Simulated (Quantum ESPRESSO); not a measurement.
# The valence band of MnSb as photoemission sees it, part 4 of 19

What would valence photoemission of MnSb look like, and what sets its shape?

Quantum ESPRESSO 7.5; DFT, PBE, plane waves, ultrasoft GBRV pseudopotentials, scalar-relativistic (the session's first sound run).

So far: The structure; The base run: self-consistent run; The base run: levels for the DOS; Projected DOS and spectra.

The database entry behind the starting cell differs from later determinations by our own check (a about 0.5 % long), so it need not match the best structure at ambient conditions.

### 4. Projected DOS and spectra (continued)

Shapes are the site's partial DOS without matrix elements, which overweights lines from ligand s bands. Intensity, Mn L-alpha against emission energy less the core level's binding energy, zero at the Fermi level; read off at these points:

emission energy less the core level's binding energy (eV), intensity, Mn L-alpha (% of the unpolarised maximum) and a bar:
```
    -30.0        0.0 
    -29.0        0.1 
    -28.0        0.0 
    -27.0        0.0 
    -26.0        0.0 
    -25.0        0.0 
    -24.0        0.0 
    -23.0        0.0 
    -22.0        0.0 
    -21.0        0.0 
    -20.0        0.0 
    -19.0        0.0 
    -18.0        0.1 
    -17.0        0.1 
    -16.0        0.1 
    -15.0        0.1 
    -14.0        0.1 
    -13.0        0.1 
    -12.0        0.2 
    -11.0        0.2 
    -10.0        0.7 
     -9.0        2.9 #
     -8.0        0.6 
     -7.0        0.7 
     -6.0        1.4 
     -5.0        7.3 ##
     -4.0       22.0 #######
     -3.0       73.1 ######################
     -2.4       98.2 ##############################
     -2.0       74.9 #######################
     -1.0       30.1 #########
      0.0       13.9 ####
      1.0        1.6
```

Shapes are the site's partial DOS without matrix elements, which overweights lines from ligand s bands. Emission peaks, by row:

```csv
line,energy (eV),height (%)
Mn L-alpha,-2.446,100
```

The broadened DOS, unweighted empty DOS by E, zero at the Fermi level; read off at these points:

```csv
E (eV),"broadened DOS, unweighted empty DOS (states/eV/cell)"
-0.97,1.0e-5
-0.77,4.8e-4
-0.57,0.0100
-0.37,0.0988
-0.27,0.237
-0.07,0.848
0.03,1.31
0.13,1.85
0.33,3.11
0.53,4.67
0.73,5.88
0.83,6.00
0.93,5.78
1.13,4.93
1.23,4.65
1.43,4.47
1.63,4.12
1.83,3.53
2.03,3.17
2.23,2.94
2.43,2.63
2.53,2.45
2.73,2.09
2.93,1.84
3.13,1.70
3.33,1.61
3.53,1.51
3.73,1.46
3.83,1.47
4.03,1.56
4.23,1.68
4.43,1.77
4.63,1.93
4.83,2.20
5.03,2.34
5.23,2.28
5.33,2.23
5.53,2.20
5.73,2.21
5.93,2.27
```

Recipe: projected DOS times atomic cross section and asymmetry factor (unpolarised light, 54.7° from the beam), occupied states only, Fermi edge at 300 K, a Lorentzian width of 0.2 eV growing by 0 eV per eV of binding energy, and a resolution of 0.45 eV. Curves are cut 10 eV under the photon energy, above any shell that the free atom's threshold puts out of reach, or at the lower edge of the window: 11.2 eV at 21.2 eV, 30.7 eV at 100 eV, 30.7 eV at 600 eV, 30.7 eV at 1486.7 eV and 30.7 eV at 9251.7 eV. Matrix elements of the solid and inelastic losses aren't modelled, nor non-dipole terms, which matter above 3 keV.

How the area divides among the shells (%):

```csv
shell,21.2 eV,100 eV,600 eV,1486.7 eV,9251.7 eV
Sb 4d,0.0,41.4,86.5,90.9,69.9
Sb 5s,0.2,0.7,1.2,2.0,15.6
Sb 5p,29.1,0.6,1.7,3.0,12.0
Mn 4s,0.4,0.2,0.3,0.4,1.7
Mn 3d,69.2,56.9,10.1,3.4,0.5
```

Cross sections used, in Mb an electron:

```csv
shell,21.2 eV,100 eV,600 eV,1486.7 eV,9251.7 eV
Sb 4d,-,0.29,0.033,0.0043,1.2e-5
Sb 5s,0.016,0.037,0.0034,7.3e-4,2.1e-5
Sb 5p,0.97,0.016,0.0022,5.0e-4,7.5e-6
Mn 4s,0.060,0.025,0.0016,3.0e-4,4.9e-6
Mn 3d,1.2,0.71,0.0067,2.8e-4,1.6e-7
```

At the Fermi level the DOS is 2.24 states/eV a cell, and on the broadened curves Mn 3d holds 59 % of the total there.

### 5. The base run: bands

The bands are solved at chosen points on the fixed potential.

Contents of bands.in:

```
&control
  calculation = 'bands'
  prefix = 'pes'
  outdir = './tmp'
  pseudo_dir = './pp'
  verbosity = 'high'
/
&system
  ibrav = 0
  nat = 4
  ntyp = 2
  ecutwfc = 40.0
  ecutrho = 200.0
  occupations = 'smearing'
  nbnd = 44
  smearing = 'fd'
  degauss = 0.00367
  nspin = 2
  starting_magnetization(2) = 0.267
/
&electrons
  conv_thr = 2.4e-08
  mixing_beta = 0.3
  electron_maxstep = 120
  diago_full_acc = .true.
/
ATOMIC_SPECIES
Sb 121.7600 sb_pbe_v1.4.uspp.F.UPF
Mn 54.9380 mn_pbe_v1.5.uspp.F.UPF
CELL_PARAMETERS angstrom
 4.150000000 0.000000000 0.000000000
 -2.075000000 3.594005426 0.000000000
 0.000000000 0.000000000 5.780000000
ATOMIC_POSITIONS crystal
Sb 0.666666667 0.333333333 0.750000000
Sb 0.333333333 0.666666667 0.250000000
Mn 0.000000000 0.000000000 0.500000000
Mn 0.000000000 0.000000000 0.000000000
K_POINTS crystal
93
 0.00000000 0.00000000 0.00000000 1
 0.05000000 0.00000000 0.00000000 1
 0.10000000 0.00000000 0.00000000 1
 0.15000000 0.00000000 0.00000000 1
 0.20000000 0.00000000 0.00000000 1
 0.25000000 0.00000000 0.00000000 1
 ! [... 85 more points ...]
 0.33333300 0.33333300 0.05000000 1
 0.33333300 0.33333300 0.00000000 1
```

The run is started by

```bash
OMP_NUM_THREADS=1 mpirun -n 4 pw.x -nk 4 -in bands.in > bands.out
```

The log of the run:

```text
[banner, memory and clock lines left out]
Program PWSCF v.7.5 starts

          URL

     Atomic positions and unit cell read from directory:
     ./tmp/pes.save/

     Message from routine setup:
     using ibrav=0 with symmetry is DISCOURAGED, use correct ibrav instead

     G-vector sticks info

     bravais-lattice index     =            0
     lattice parameter (alat)  =       7.8424  a.u.
     unit-cell volume          =     581.7699 (a.u.)^3
     number of atoms/cell      =            4
     number of atomic types    =            2
     number of electrons       =        60.00
     number of Kohn-Sham states=           44
     kinetic-energy cutoff     =      40.0000  Ry
     charge density cutoff     =     200.0000  Ry
     Exchange-correlation=  SLA  PW   PBX  PBC
                           (   1   4   3   4   0   0   0)

     celldm(1)=   7.842363  celldm(2)=   0.000000  celldm(3)=   0.000000
     celldm(4)=   0.000000  celldm(5)=   0.000000  celldm(6)=   0.000000

     crystal axes: (cart. coord. in units of alat)
               a(1) = (   1.000000   0.000000   0.000000 )
               a(2) = (  -0.500000   0.866025   0.000000 )
               a(3) = (   0.000000   0.000000   1.392771 )

     reciprocal axes: (cart. coord. in units 2 pi/alat)
               b(1) = (  1.000000  0.577350 -0.000000 )
               b(2) = (  0.000000  1.154701  0.000000 )
               b(3) = (  0.000000 -0.000000  0.717993 )

     PseudoPot. # 1 for Sb read from file:
     ./pp/sb_pbe_v1.4.uspp.F.UPF
     Pseudo is Ultrasoft + core correction, Zval = 15.0
     Generated by new atomic code, or converted to UPF format
     Using radial grid of  891 points,  6 beta functions with:
                l(1) =   0
                l(2) =   0
                l(3) =   1
                l(4) =   1
                l(5) =   2
                l(6) =   2
     Q(r) pseudized with  8 coefficients,  rinner =    1.350   1.350   1.350
                                                       1.350   1.350

     PseudoPot. # 2 for Mn read from file:
     ./pp/mn_pbe_v1.5.uspp.F.UPF
     Pseudo is Ultrasoft + core correction, Zval = 15.0
     Generated by new atomic code, or converted to UPF format
     Using radial grid of  859 points,  6 beta functions with:
                l(1) =   0
                l(2) =   0
                l(3) =   1
                l(4) =   1
                l(5) =   2
                l(6) =   2
     Q(r) pseudized with  8 coefficients,  rinner =    0.950   0.950   0.950
                                                       0.950   0.950

     atomic species   valence    mass     pseudopotential
     Sb               15.00   121.76000     Sb( 1.00)
     Mn               15.00    54.93800     Mn( 1.00)

     Starting magnetic structure
     atomic species   magnetization
     Sb              0.000
     Mn              0.267

     24 Sym. Ops., with inversion, found (12 have fractional translation)

                                    s                        frac. trans.

      isym =  1     identity

 cryst.   s( 1) = (     1          0          0      )
                  (     0          1          0      )
                  (     0          0          1      )

 cart.    s( 1) = (  1.0000000  0.0000000  0.0000000 )
                  (  0.0000000  1.0000000  0.0000000 )
                  (  0.0000000  0.0000000  1.0000000 )

      isym =  2     180 deg rotation - cart. axis [0,0,1]

 cryst.   s( 2) = (    -1          0          0      )    f =(  0.0000000 )
                  (     0         -1          0      )       (  0.0000000 )
                  (     0          0          1      )       (  0.5000000 )

 cart.    s( 2) = ( -1.0000000 -0.0000000  0.0000000 )    f =(  0.0000000 )
                  (  0.0000000 -1.0000000  0.0000000 )       (  0.0000000 )
                  (  0.0000000  0.0000000  1.0000000 )       (  0.6963855 )

      isym =  3     180 deg rotation - cart. axis [0,1,0]

 cryst.   s( 3) = (    -1          0          0      )    f =( -0.0000000 )
                  (     1          1          0      )       (  0.0000000 )
                  (     0          0         -1      )       (  0.5000000 )

 cart.    s( 3) = ( -1.0000000  0.0000000  0.0000000 )    f =( -0.0000000 )
                  (  0.0000000  1.0000000  0.0000000 )       (  0.0000000 )
                  (  0.0000000  0.0000000 -1.0000000 )       (  0.6963855 )

      isym =  4     180 deg rotation - cart. axis [1,0,0]

 cryst.   s( 4) = (     1          0          0      )
                  (    -1         -1          0      )
                  (     0          0         -1      )

 cart.    s( 4) = (  1.0000000 -0.0000000  0.0000000 )
                  (  0.0000000 -1.0000000  0.0000000 )
                  (  0.0000000  0.0000000 -1.0000000 )

      isym =  5      60 deg rotation - cryst. axis [0,0,1]

 cryst.   s( 5) = (     1          1          0      )    f =( -0.0000000 )
                  (    -1          0          0      )       (  0.0000000 )
                  (     0          0          1      )       (  0.5000000 )

 cart.    s( 5) = (  0.5000000 -0.8660254  0.0000000 )    f =( -0.0000000 )
                  (  0.8660254  0.5000000  0.0000000 )       (  0.0000000 )
                  (  0.0000000  0.0000000  1.0000000 )       (  0.6963855 )

      isym =  6      60 deg rotation - cryst. axis [0,0,-1]

 cryst.   s( 6) = (     0         -1          0      )    f =( -0.0000000 )
                  (     1          1          0      )       (  0.0000000 )
                  (     0          0          1      )       (  0.5000000 )

 cart.    s( 6) = (  0.5000000  0.8660254  0.0000000 )    f =( -0.0000000 )
                  ( -0.8660254  0.5000000  0.0000000 )       (  0.0000000 )
                  (  0.0000000  0.0000000  1.0000000 )       (  0.6963855 )

      isym =  7     120 deg rotation - cryst. axis [0,0,1]

 cryst.   s( 7) = (     0          1          0      )
                  (    -1         -1          0      )
                  (     0          0          1      )

 cart.    s( 7) = ( -0.5000000 -0.8660254  0.0000000 )
                  (  0.8660254 -0.5000000  0.0000000 )
                  (  0.0000000  0.0000000  1.0000000 )

      isym =  8     120 deg rotation - cryst. axis [0,0,-1]

 cryst.   s( 8) = (    -1         -1          0      )
                  (     1          0          0      )
                  (     0          0          1      )

 cart.    s( 8) = ( -0.5000000  0.8660254  0.0000000 )
                  ( -0.8660254 -0.5000000  0.0000000 )
                  (  0.0000000  0.0000000  1.0000000 )

      isym =  9     180 deg rotation - cryst. axis [1,-1,0]

[...]
k(   88) = (   0.3333330   0.3333330   0.2500000), wk =   0.0107527
        k(   89) = (   0.3333330   0.3333330   0.2000000), wk =   0.0107527
        k(   90) = (   0.3333330   0.3333330   0.1500000), wk =   0.0107527
        k(   91) = (   0.3333330   0.3333330   0.1000000), wk =   0.0107527
        k(   92) = (   0.3333330   0.3333330   0.0500000), wk =   0.0107527
        k(   93) = (   0.3333330   0.3333330   0.0000000), wk =   0.0107527

     Dense  grid:    27823 G-vectors     FFT dimensions: (  36,  36,  50)

     Smooth grid:    19843 G-vectors     FFT dimensions: (  32,  32,  48)

     Dynamical RAM for                 wfc:       1.67 MB

     Dynamical RAM for     wfc (w. buffer):       1.67 MB

     Dynamical RAM for           str. fact:       0.85 MB

     Dynamical RAM for           local pot:       0.00 MB

     Dynamical RAM for          nlocal pot:       2.73 MB

     Dynamical RAM for                qrad:       2.27 MB

     Dynamical RAM for          rho,v,vnew:       5.51 MB

     Dynamical RAM for           G-vectors:       1.74 MB

     Dynamical RAM for          h,s,v(r/c):       0.35 MB

     Dynamical RAM for          <psi|beta>:       0.05 MB

     Dynamical RAM for                 psi:       3.34 MB

     Dynamical RAM for                hpsi:       3.34 MB

     Dynamical RAM for                spsi:       3.34 MB

     Dynamical RAM for      wfcinit/wfcrot:       3.38 MB

     Dynamical RAM for           addusdens:      20.69 MB

     Check: negative core charge=   -0.000033
     Generating pointlists ...
     new r_m :   0.2781 (alat units)  2.1811 (a.u.) for type    1
     new r_m :   0.2781 (alat units)  2.1811 (a.u.) for type    2

     The potential is recalculated from file :
     ./tmp/pes.save/charge-density

     negative rho (up, down):  0.000E+00 2.465E-04
     Starting wfcs are   44 randomized atomic wfcs

     Band Structure Calculation
     Davidson diagonalization with overlap

     Computing kpt #:     1  of    47 on this pool

     Computing kpt #:     2  of    47 on this pool

     Computing kpt #:     3  of    47 on this pool

     Computing kpt #:     4  of    47 on this pool

     Computing kpt #:     5  of    47 on this pool

     Computing kpt #:     6  of    47 on this pool

     Computing kpt #:     7  of    47 on this pool

     Computing kpt #:     8  of    47 on this pool

     Computing kpt #:     9  of    47 on this pool

     Computing kpt #:    10  of    47 on this pool

     Computing kpt #:    11  of    47 on this pool

     Computing kpt #:    12  of    47 on this pool

     Computing kpt #:    13  of    47 on this pool

     Computing kpt #:    14  of    47 on this pool

     Computing kpt #:    15  of    47 on this pool

     Computing kpt #:    16  of    47 on this pool

[...]
Computing kpt #:    40  of    47 on this pool

     Computing kpt #:    41  of    47 on this pool

     Computing kpt #:    42  of    47 on this pool

     Computing kpt #:    43  of    47 on this pool

     Computing kpt #:    44  of    47 on this pool

     Computing kpt #:    45  of    47 on this pool

     Computing kpt #:    46  of    47 on this pool

     Computing kpt #:    47  of    47 on this pool

     ethr =  4.00E-11,  avg # of iterations = 34.0

     End of band structure calculation

 ------ SPIN UP ------------

          k = 0.0000 0.0000 0.0000 (  2499 PWs)   bands (ev):

   -69.0413 -69.0345 -37.8731 -37.8731 -37.8657 -37.8657 -37.6498 -37.5704
   -16.7321 -16.7321 -16.7121 -16.7103 -16.7097 -16.7097 -16.6988 -16.6988
   -16.6976 -16.6976   0.5978   3.5746   6.5290   8.2498   8.2498   8.8786
     9.2036   9.2036   9.4981   9.4981  10.2319  10.2319  11.5807  12.6108
    12.6108  14.3757  14.3757  14.7439  15.1385  16.3976  17.7856  17.7856
    19.3946  19.3946  20.3568  21.1057

          k = 0.0500 0.0289 0.0000 (  2491 PWs)   bands (ev):

   -69.0413 -69.0345 -37.8732 -37.8731 -37.8657 -37.8657 -37.6498 -37.5704
   -16.7322 -16.7320 -16.7120 -16.7103 -16.7100 -16.7097 -16.6987 -16.6987
   -16.6976 -16.6974   0.6243   3.5748   6.5603   8.2532   8.2576   8.8728
     9.1892   9.1951   9.4828   9.5044  10.2268  10.2317  11.5738  12.3584
    12.5168  14.1156  14.4339  14.7397  15.5022  16.6049  17.7057  17.8650
    19.1022  19.2519  20.0297  21.2659

          k = 0.1000 0.0577 0.0000 (  2479 PWs)   bands (ev):

   -69.0413 -69.0345 -37.8733 -37.8732 -37.8658 -37.8657 -37.6498 -37.5704
   -16.7323 -16.7317 -16.7120 -16.7107 -16.7102 -16.7097 -16.6984 -16.6982
   -16.6975 -16.6969   0.7032   3.5746   6.6536   8.2618   8.2802   8.8504
     9.1468   9.1718   9.4384   9.5226  10.2128  10.2312  11.5527  11.7885
    12.2757  13.7158  14.5700  14.7131  16.0350  17.0919  17.6493  18.0998
    18.5018  18.9231  19.5123  21.5102

          k = 0.1500 0.0866 0.0000 (  2481 PWs)   bands (ev):

   -69.0413 -69.0345 -37.8734 -37.8732 -37.8659 -37.8657 -37.6498 -37.5705
[...]
18.4795  18.5371  19.1076  21.5072

          k = 0.2000 0.1155 0.0000 (  2480 PWs)   bands (ev):

[...]
18.8378  18.9866  19.4010  21.5522

          k = 0.2500 0.1443 0.0000 (  2494 PWs)   bands (ev):

[...]
19.2225  19.6003  20.4443  21.6678

          k = 0.3000 0.1732 0.0000 (  2482 PWs)   bands (ev):

[...]
19.9025  20.2999  21.5055  21.8621

          k = 0.3500 0.2021 0.0000 (  2478 PWs)   bands (ev):

[...]
20.7158  21.0648  22.1333  22.4367

          k = 0.4000 0.2309 0.0000 (  2478 PWs)   bands (ev):

[...]
21.5729  21.8665  22.4667  23.0796

          k = 0.4500 0.2598 0.0000 (  2474 PWs)   bands (ev):

[...]
22.3569  22.6311  22.8128  23.4130

          k = 0.5000 0.2887 0.0000 (  2478 PWs)   bands (ev):

[...]
22.7388  22.9983  23.0413  23.5184

          k = 0.4833 0.3175 0.0000 (  2480 PWs)   bands (ev):

[...]
22.6901  22.7835  23.0021  23.7343

          k = 0.4667 0.3464 0.0000 (  2486 PWs)   bands (ev):

[...]
22.3674  22.5465  23.0119  24.0002

          k = 0.4500 0.3753 0.0000 (  2480 PWs)   bands (ev):

[...]
21.9348  22.3191  23.0232  24.1286

          k = 0.4333 0.4041 0.0000 (  2486 PWs)   bands (ev):

[...]
21.5075  22.0288  23.0275  23.9348

          k = 0.4167 0.4330 0.0000 (  2490 PWs)   bands (ev):

[...]
21.0940  21.7002  23.0103  23.6802

[...]
17.6696  17.6696  19.0994  19.1355

          k = 0.0000 0.0000 0.3590 (  2422 PWs)   bands (ev):

[...]
17.5702  17.5702  19.0851  19.0851

          k = 0.0500 0.0289 0.3590 (  2450 PWs)   bands (ev):

[...]
17.6752  17.6752  19.3703  19.3703

          k = 0.1000 0.0577 0.3590 (  2460 PWs)   bands (ev):

[...]
17.9691  17.9691  19.9998  19.9998

          k = 0.1500 0.0866 0.3590 (  2464 PWs)   bands (ev):

[...]
18.4062  18.4062  20.6717  20.6717

          k = 0.2000 0.1155 0.3590 (  2482 PWs)   bands (ev):

[...]
18.9397  18.9397  20.9203  20.9203

          k = 0.2500 0.1443 0.3590 (  2490 PWs)   bands (ev):

[...]
19.5272  19.5272  20.7469  20.7469

          k = 0.3000 0.1732 0.3590 (  2490 PWs)   bands (ev):

[...]
-16.7260 -16.7260 -16.7221 -16.7221 -16.7067 -16.7067 -16.6966 -16.6966
   -16.6925 -16.6925   2.3284   2.3284   7.4872   7.4872   8.8606   8.8606
     9.2291   9.2291   9.5344   9.5344   9.6125   9.6125  10.7497  10.7497
    12.6797  12.6797  12.8248  12.8248  16.0496  16.0496  19.3466  19.3466
    20.1210  20.1210  21.0144  21.0144

          k = 0.3500 0.2021 0.3590 (  2494 PWs)   bands (ev):

   -69.0379 -69.0379 -37.8704 -37.8704 -37.8697 -37.8697 -37.6101 -37.6101
   -16.7265 -16.7265 -16.7220 -16.7220 -16.7061 -16.7061 -16.6966 -16.6966
   -16.6916 -16.6916   2.5240   2.5240   7.2007   7.2007   8.8591   8.8591
     9.1870   9.1870   9.5806   9.5806   9.6369   9.6369  10.4393  10.4393
[... further rows ...]
```

Elapsed: 53 s, on 4 MPI ranks of Arm Neoverse V2, shared host; 3.5 min of CPU time.

The electronic bands at the labelled points (eV, zero at the Fermi level; # counts the bands kept):

```csv
point,up #14,up #15,up #16,up #17,down #7,down #8,down #9,down #10
Γ,0.46,0.46,2.23,2.23,0.02,0.02,0.34,0.34
halfway,-0.89,-0.79,0.32,1.94,-1.20,-0.82,-0.72,0.56
M,-1.93,-1.91,-0.92,0.67,-2.17,-2.02,-1.02,0.55
halfway,-1.91,-1.73,-0.39,0.35,-2.27,-2.00,-0.36,0.64
K,-1.89,-0.76,-0.76,0.09,-2.34,-2.02,-0.14,0.68
halfway,-1.42,-0.84,1.22,1.32,-1.51,-1.04,-0.49,0.63
Γ,0.46,0.46,2.23,2.23,0.02,0.02,0.34,0.34
halfway,0.92,0.92,1.13,2.13,-0.69,-0.69,0.17,0.17
A,-0.64,1.69,1.69,1.69,-1.62,-1.62,0.55,0.55
halfway,-1.04,0.53,0.53,0.75,-1.40,-1.40,0.27,0.27
L,-2.23,0.09,0.09,1.11,-1.57,-1.57,0.33,0.33
halfway,-2.13,-1.08,-1.08,2.38,-1.30,-1.30,0.42,0.42
H,-1.79,-1.75,-1.75,2.98,-1.24,-1.24,0.49,0.49
halfway,-1.02,-0.63,-0.63,1.44,-1.31,-1.31,0.36,0.36
A,-0.64,1.69,1.69,1.69,-1.62,-1.62,0.55,0.55
jump to L,-2.23,0.09,0.09,1.11,-1.57,-1.57,0.33,0.33
halfway,-1.98,-1.15,-0.23,1.51,-2.01,-1.48,-0.58,0.64
M,-1.93,-1.91,-0.92,0.67,-2.17,-2.02,-1.02,0.55
jump to H,-1.79,-1.75,-1.75,2.98,-1.24,-1.24,0.49,0.49
halfway,-1.96,-1.37,-1.37,1.45,-1.67,-1.67,0.05,0.72
K,-1.89,-0.76,-0.76,0.09,-2.34,-2.02,-0.14,0.68
```

Of the bands kept, 7 cross the Fermi level on this path, both spins counted.

(Part 4 of 19 ends here.)

[Logs are printed without paths, hosts, clocks, repeated set-up lines and the standing remarks that a program may print on its own settings, such as how far it seeks lower states.]

[Hosts, paths, dates, database ids (printed as entryN), source tags and the programs' standing remarks are cut or masked in the printed files.]

[Maps of the electrostatic potential energy from the unnamed code leave out the sawtooth potential of an applied field or a dipole correction, so their vacuum need not be flat; work functions include it.]

[Peak lists hold at most the 14 tallest peaks of each spectrum; further lines can be left out.]
